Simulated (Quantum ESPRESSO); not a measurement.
# IrO2: valence-band photoemission, part 7 of 22

Wanted: projected DOS of IrO2, weighted into photoemission and X-ray emission spectra, at several levels of theory.

From the literature, measured:
- Band energy, d-band center of the valence band photoemission spectrum relative to the Fermi level: -2.78 eV (valence band photoemission, background-corrected; rutile Ir oxide reference; Centroid computed from the measured valence band spectrum; occupied states only, includes O 2p contribution, depends on background and integration range). “Sub-10-nm-sized Au@AuxIr1−x metal-core/alloy-shell nanoparticles as highly durable catalysts for acidic water splitting”, 2024, pmc:10914371.
- Spin–orbit splitting, Ir 4f core level splitting (4f5/2 - 4f7/2), approximate: 3 eV (XPS, monochromatic Al K-alpha; sintered polycrystalline pellet, fractured in vacuum; core-level 4f splitting from peak positions, not a valence band splitting). “Anomalies in the electronic structure of a 5d transition metal oxide, IrO2”, 2021, arxiv:2109.12330.

Quantum ESPRESSO 7.5; DFT, PBE, plane waves, ultrasoft GBRV pseudopotentials, scalar-relativistic (the session's first sound run).

So far. Step 5 (The base run: bands): Of the bands kept, 4 cross the Fermi level on this path, both spins counted. Step 6 (With spin–orbit coupling: self-consistent run): The run ends at a pressure of 5.74 GPa, with forces up to 0.039 eV/Å.

## 8. With a Hubbard U: self-consistent run

This step: DFT, PBE+U, plane waves, ultrasoft GBRV pseudopotentials, scalar-relativistic (Quantum ESPRESSO 7.5).

Semilocal functionals spread d and f electrons too much; a Hubbard U localises them.

Input file scf.in:

```
&control
  calculation = 'scf'
  prefix = 'pes'
  outdir = './tmp'
  pseudo_dir = './pp'
  tprnfor = .true.
  tstress = .true.
/
&system
  ibrav = 0
  nat = 6
  ntyp = 3
  ecutwfc = 40.0
  ecutrho = 200.0
  occupations = 'smearing'
  nbnd = 44
  smearing = 'fd'
  degauss = 0.00147
  nspin = 2
  starting_magnetization(1) = 0.04
  starting_magnetization(2) = -0.04
/
&electrons
  conv_thr = 3.6e-08
  mixing_beta = 0.3
  electron_maxstep = 120
/
ATOMIC_SPECIES
Ir 192.2170 ir_pbe_v1.2.uspp.F.UPF
Ir1 192.2170 ir_pbe_v1.2.uspp.F.UPF
O 15.9990 o_pbe_v1.2.uspp.F.UPF
CELL_PARAMETERS angstrom
 4.505100000 0.000000000 0.000000000
 0.000000000 4.505100000 0.000000000
 0.000000000 0.000000000 3.158600000
ATOMIC_POSITIONS crystal
Ir 0.500000000 0.500000000 0.500000000
Ir1 0.000000000 0.000000000 0.000000000
O 0.807700000 0.192300000 0.500000000
O 0.692300000 0.692300000 0.000000000
O 0.192300000 0.807700000 0.500000000
O 0.307700000 0.307700000 0.000000000
K_POINTS automatic
6 6 8 0 0 0
HUBBARD (ortho-atomic)
U Ir-5d 2
U Ir1-5d 2
```

Started as:

```console
> OMP_NUM_THREADS=1 mpirun -n 4 pw.x -nk 4 -in scf.in > scf.out
```

The log of the run:

```text
[banner, memory and clock lines left out]
Program PWSCF v.7.5 starts

          URL

     Message from routine setup:
     using ibrav=0 with symmetry is DISCOURAGED, use correct ibrav instead

     G-vector sticks info

     bravais-lattice index     =            0
     lattice parameter (alat)  =       8.5134  a.u.
     unit-cell volume          =     432.6135 (a.u.)^3
     number of atoms/cell      =            6
     number of atomic types    =            3
     number of electrons       =        54.00
     number of Kohn-Sham states=           44
     kinetic-energy cutoff     =      40.0000  Ry
     charge density cutoff     =     200.0000  Ry
     scf convergence threshold =      3.6E-08
     mixing beta               =       0.3000
     number of iterations used =            8  plain     mixing
     Exchange-correlation= SLA  PW   PBE  PBE
                           (   1   4   3   4   0   0   0)
     Hubbard projectors: ortho-atomic
     Hubbard parameters of DFT+U (Dudarev formulation) in eV:
     U(Ir-5d) =  2.0000
     U(Ir1-5d) =  2.0000

     Internal variables: lda_plus_u =T, lda_plus_u_kind = 0

     Internal variables: orbital_resolved =F, hub_pot_fix =F, apply_U = F

     celldm(1)=   8.513405  celldm(2)=   0.000000  celldm(3)=   0.000000
     celldm(4)=   0.000000  celldm(5)=   0.000000  celldm(6)=   0.000000

     crystal axes: (cart. coord. in units of alat)
               a(1) = (   1.000000   0.000000   0.000000 )
               a(2) = (   0.000000   1.000000   0.000000 )
               a(3) = (   0.000000   0.000000   0.701117 )

     reciprocal axes: (cart. coord. in units 2 pi/alat)
               b(1) = (  1.000000  0.000000  0.000000 )
               b(2) = (  0.000000  1.000000  0.000000 )
               b(3) = (  0.000000  0.000000  1.426296 )

     PseudoPot. # 1 for Ir read from file:
     ./pp/ir_pbe_v1.2.uspp.F.UPF
     Pseudo is Ultrasoft + core correction, Zval = 15.0
     Generated by new atomic code, or converted to UPF format
     Using radial grid of  983 points,  7 beta functions with:
                l(1) =   0
                l(2) =   0
                l(3) =   1
                l(4) =   1
                l(5) =   1
                l(6) =   2
                l(7) =   2
     Q(r) pseudized with  8 coefficients,  rinner =    1.400   1.400   1.400
                                                       1.400   1.400

     PseudoPot. # 2 for Ir read from file:
     ./pp/ir_pbe_v1.2.uspp.F.UPF
     Pseudo is Ultrasoft + core correction, Zval = 15.0
     Generated by new atomic code, or converted to UPF format
     Using radial grid of  983 points,  7 beta functions with:
                l(1) =   0
                l(2) =   0
                l(3) =   1
                l(4) =   1
                l(5) =   1
                l(6) =   2
                l(7) =   2
     Q(r) pseudized with  8 coefficients,  rinner =    1.400   1.400   1.400
                                                       1.400   1.400

     PseudoPot. # 3 for O  read from file:
     ./pp/o_pbe_v1.2.uspp.F.UPF
     Pseudo is Ultrasoft + core correction, Zval =  6.0
     Generated by new atomic code, or converted to UPF format
     Using radial grid of  737 points,  5 beta functions with:
                l(1) =   0
                l(2) =   0
                l(3) =   1
                l(4) =   1
                l(5) =   2
     Q(r) pseudized with  8 coefficients,  rinner =    0.900   0.900   0.900
                                                       0.900   0.900

     atomic species   valence    mass     pseudopotential
     Ir               15.00   192.21700     Ir( 1.00)
     Ir1              15.00   192.21700     Ir( 1.00)
     O                 6.00    15.99900     O ( 1.00)

     Starting magnetic structure
     atomic species   magnetization
     Ir              0.040
     Ir1            -0.040
     O               0.000

      8 Sym. Ops., with inversion, found

   Cartesian axes

     site n.     atom                  positions (alat units)
         1        Ir     tau(   1) = (   0.5000000   0.5000000   0.3505583  )
         2        Ir1    tau(   2) = (   0.0000000   0.0000000   0.0000000  )
         3        O      tau(   3) = (   0.8077000   0.1923000   0.3505583  )
         4        O      tau(   4) = (   0.6923000   0.6923000   0.0000000  )
         5        O      tau(   5) = (   0.1923000   0.8077000   0.3505583  )
         6        O      tau(   6) = (   0.3077000   0.3077000   0.0000000  )

     number of k points=    65  Fermi-Dirac smearing, width (Ry)=  0.0015
                       cart. coord. in units 2pi/alat
        k(    1) = (   0.0000000   0.0000000   0.0000000), wk =   0.0034722
        k(    2) = (   0.0000000   0.0000000   0.1782871), wk =   0.0069444
        k(    3) = (   0.0000000   0.0000000   0.3565741), wk =   0.0069444
        k(    4) = (   0.0000000   0.0000000   0.5348612), wk =   0.0069444
        k(    5) = (   0.0000000   0.0000000  -0.7131482), wk =   0.0034722
        k(    6) = (   0.0000000   0.1666667   0.0000000), wk =   0.0138889
        k(    7) = (   0.0000000   0.1666667   0.1782871), wk =   0.0277778
        k(    8) = (   0.0000000   0.1666667   0.3565741), wk =   0.0277778
        k(    9) = (   0.0000000   0.1666667   0.5348612), wk =   0.0277778
        k(   10) = (   0.0000000   0.1666667  -0.7131482), wk =   0.0138889
        k(   11) = (   0.0000000   0.3333333   0.0000000), wk =   0.0138889
        k(   12) = (   0.0000000   0.3333333   0.1782871), wk =   0.0277778
        k(   13) = (   0.0000000   0.3333333   0.3565741), wk =   0.0277778
        k(   14) = (   0.0000000   0.3333333   0.5348612), wk =   0.0277778
        k(   15) = (   0.0000000   0.3333333  -0.7131482), wk =   0.0138889
        k(   16) = (   0.0000000  -0.5000000   0.0000000), wk =   0.0069444
[...]
k(   58) = (  -0.1666667   0.3333333  -0.3565741), wk =   0.0277778
        k(   59) = (  -0.1666667   0.3333333  -0.5348612), wk =   0.0277778
        k(   60) = (  -0.1666667   0.3333333   0.7131482), wk =   0.0138889
        k(   61) = (  -0.3333333   0.3333333   0.0000000), wk =   0.0069444
        k(   62) = (  -0.3333333   0.3333333  -0.1782871), wk =   0.0138889
        k(   63) = (  -0.3333333   0.3333333  -0.3565741), wk =   0.0138889
        k(   64) = (  -0.3333333   0.3333333  -0.5348612), wk =   0.0138889
        k(   65) = (  -0.3333333   0.3333333   0.7131482), wk =   0.0069444

     Dense  grid:    20683 G-vectors     FFT dimensions: (  40,  40,  27)

[...]
iteration #  6     ecut=    40.00 Ry     beta= 0.30
     Davidson diagonalization with overlap
     ethr =  1.37E-06,  avg # of iterations =  2.3

     negative rho (up, down):  3.114E-01 3.108E-01

     total energy              =    -492.29222023 Ry
     estimated scf accuracy    <       0.00032052 Ry

     total magnetization       =     0.00 Bohr mag/cell
     absolute magnetization    =     0.37 Bohr mag/cell

     iteration #  7     ecut=    40.00 Ry     beta= 0.30
     Davidson diagonalization with overlap
     ethr =  5.94E-07,  avg # of iterations =  1.1

     negative rho (up, down):  3.113E-01 3.108E-01

     total energy              =    -492.29242830 Ry
     estimated scf accuracy    <       0.00019468 Ry

     total magnetization       =    -0.00 Bohr mag/cell
     absolute magnetization    =     0.31 Bohr mag/cell

     iteration #  8     ecut=    40.00 Ry     beta= 0.30
     Davidson diagonalization with overlap
     ethr =  3.61E-07,  avg # of iterations =  1.3

     negative rho (up, down):  3.113E-01 3.109E-01

     total energy              =    -492.29256907 Ry
     estimated scf accuracy    <       0.00010168 Ry

     total magnetization       =     0.00 Bohr mag/cell
     absolute magnetization    =     0.26 Bohr mag/cell

     iteration #  9     ecut=    40.00 Ry     beta= 0.30
     Davidson diagonalization with overlap
     ethr =  1.88E-07,  avg # of iterations =  1.9

     negative rho (up, down):  3.111E-01 3.110E-01

     total energy              =    -492.29258380 Ry
     estimated scf accuracy    <       0.00005522 Ry

     total magnetization       =    -0.00 Bohr mag/cell
     absolute magnetization    =     0.20 Bohr mag/cell

     iteration # 10     ecut=    40.00 Ry     beta= 0.30
     Davidson diagonalization with overlap
     ethr =  1.02E-07,  avg # of iterations =  2.0

     negative rho (up, down):  3.110E-01 3.110E-01

     total energy              =    -492.29282706 Ry
     estimated scf accuracy    <       0.00003726 Ry

     total magnetization       =     0.00 Bohr mag/cell
     absolute magnetization    =     0.09 Bohr mag/cell

     iteration # 11     ecut=    40.00 Ry     beta= 0.30
     Davidson diagonalization with overlap
     ethr =  6.90E-08,  avg # of iterations =  1.5

     negative rho (up, down):  3.110E-01 3.109E-01

     total energy              =    -492.29284754 Ry
     estimated scf accuracy    <       0.00000479 Ry

     total magnetization       =     0.00 Bohr mag/cell
     absolute magnetization    =     0.07 Bohr mag/cell

     iteration # 12     ecut=    40.00 Ry     beta= 0.30
     Davidson diagonalization with overlap
     ethr =  8.87E-09,  avg # of iterations =  2.0

     negative rho (up, down):  3.110E-01 3.110E-01

     total energy              =    -492.29284945 Ry
     estimated scf accuracy    <       0.00000177 Ry

     total magnetization       =     0.00 Bohr mag/cell
     absolute magnetization    =     0.05 Bohr mag/cell

     iteration # 13     ecut=    40.00 Ry     beta= 0.30
     Davidson diagonalization with overlap
     ethr =  3.27E-09,  avg # of iterations =  2.0

     negative rho (up, down):  3.110E-01 3.110E-01

     total energy              =    -492.29285073 Ry
     estimated scf accuracy    <       0.00000065 Ry

     total magnetization       =     0.00 Bohr mag/cell
     absolute magnetization    =     0.03 Bohr mag/cell

     iteration # 14     ecut=    40.00 Ry     beta= 0.30
     Davidson diagonalization with overlap
     ethr =  1.21E-09,  avg # of iterations =  3.0

     negative rho (up, down):  3.110E-01 3.110E-01

     total energy              =    -492.29286595 Ry
     estimated scf accuracy    <       0.00000011 Ry

     total magnetization       =     0.00 Bohr mag/cell
     absolute magnetization    =     0.00 Bohr mag/cell

     iteration # 15     ecut=    40.00 Ry     beta= 0.30
     Davidson diagonalization with overlap
     ethr =  2.05E-10,  avg # of iterations =  2.0

     negative rho (up, down):  3.110E-01 3.110E-01

     Magnetic moment per site  (integrated on atomic sphere of radius R)
     atom   1 (R=0.180)  charge=  9.5709  magn= -0.0004
     atom   2 (R=0.180)  charge=  9.5703  magn=  0.0004
     atom   3 (R=0.180)  charge=  5.4336  magn= -0.0001
     atom   4 (R=0.180)  charge=  5.4323  magn=  0.0001
     atom   5 (R=0.180)  charge=  5.4336  magn= -0.0001
     atom   6 (R=0.180)  charge=  5.4323  magn=  0.0001

     End of self-consistent calculation

     =================== HUBBARD OCCUPATIONS ===================
     ------------------------ ATOM    1 ------------------------
     Tr[ns(  1)] (up, down, total) =   3.58066  3.58119  7.16185
     Atomic magnetic moment for atom   1 =  -0.00053
     SPIN  1
     eigenvalues:
[...]
eigenvectors (columns):
[...]
occupation matrix ns (before diag.):
[...]
SPIN  2
     eigenvalues:
[...]
eigenvectors (columns):
[...]
occupation matrix ns (before diag.):
[...]
------------------------ ATOM    2 ------------------------
     Tr[ns(  2)] (up, down, total) =   3.58120  3.58066  7.16186
     Atomic magnetic moment for atom   2 =   0.00054
     SPIN  1
     eigenvalues:
[...]
eigenvectors (columns):
[...]
occupation matrix ns (before diag.):
[...]
SPIN  2
     eigenvalues:
[...]
eigenvectors (columns):
[...]
-0.707  0.000 -0.000  0.707  0.000
       0.000  0.000  1.000  0.000 -0.000
       0.000  0.811  0.000 -0.000  0.585
     occupation matrix ns (before diag.):
       0.795 -0.000 -0.000 -0.000  0.250
      -0.000  0.663  0.235  0.000  0.000
      -0.000  0.235  0.663  0.000  0.000
      -0.000  0.000  0.000  0.831 -0.000
       0.250  0.000  0.000 -0.000  0.629

     Number of occupied Hubbard levels =   14.3237

     Number of k-points >= 100: set verbosity='high' to print the bands.

     the Fermi energy is    13.6575 ev

!    total energy              =    -492.29286612 Ry
     estimated scf accuracy    <       0.00000003 Ry
     smearing contrib. (-TS)   =      -0.00023718 Ry
     internal energy E=F+TS    =    -492.29262894 Ry

     The total energy is F=E-TS. E is the sum of the following terms:
     one-electron contribution =     -98.80263709 Ry
     hartree contribution      =      87.22679325 Ry
     xc contribution           =    -129.79266439 Ry
     ewald contribution        =    -351.14409023 Ry
     Hubbard energy            =       0.21996953 Ry

     total magnetization       =     0.00 Bohr mag/cell
     absolute magnetization    =     0.00 Bohr mag/cell

     convergence has been achieved in  15 iterations

     negative rho (up, down):  3.110E-01 3.110E-01

     Forces acting on atoms (cartesian axes, Ry/au):

     atom    1 type  1   force =     0.00000000    0.00000000    0.00000000
     atom    2 type  2   force =     0.00000000    0.00000000    0.00000000
     atom    3 type  3   force =     0.00169768   -0.00169768    0.00000000
     atom    4 type  3   force =    -0.00170197   -0.00170197   -0.00000000
     atom    5 type  3   force =    -0.00169768    0.00169768    0.00000000
     atom    6 type  3   force =     0.00170197    0.00170197   -0.00000000

     Total force =     0.004808     Total SCF correction =     0.000077

     Computing stress (Cartesian axis) and pressure

     negative rho (up, down):  3.110E-01 3.110E-01
          total   stress  (Ry/bohr**3)                   (kbar)     P=       63.73
   0.00042292  -0.00000000   0.00000000           62.21       -0.00        0.00
  -0.00000000   0.00042292   0.00000000           -0.00       62.21        0.00
   0.00000000   0.00000000   0.00045388            0.00        0.00       66.77

     XML data file, charge density, pseudopotentials, collected wavefunctions

                                        0.00s GPU  (    1785 calls)

     Hubbard U routines
```

Elapsed: 71 s, on 4 MPI ranks of Arm Neoverse V2, shared host.

Numbers from this step:

- free energy: -6697.9857 eV
- Fermi energy: 13.66 eV
- pressure: 6.373 GPa

The run ends at a pressure of 6.37 GPa, with forces up to 0.062 eV/Å.

(Part 7 of 22 ends here.)

[Logs are printed without paths, hosts, clocks, repeated set-up lines and the standing remarks that a program may print on its own settings, such as how far it seeks lower states.]

[Hosts, paths, dates, database ids (printed as entryN), source tags and the programs' standing remarks are cut or masked in the printed files.]

[Maps of the electrostatic potential energy from the unnamed code leave out the sawtooth potential of an applied field or a dipole correction, so their vacuum need not be flat; work functions include it.]

[Peak lists hold at most the 14 tallest peaks of each spectrum; further lines can be left out.]
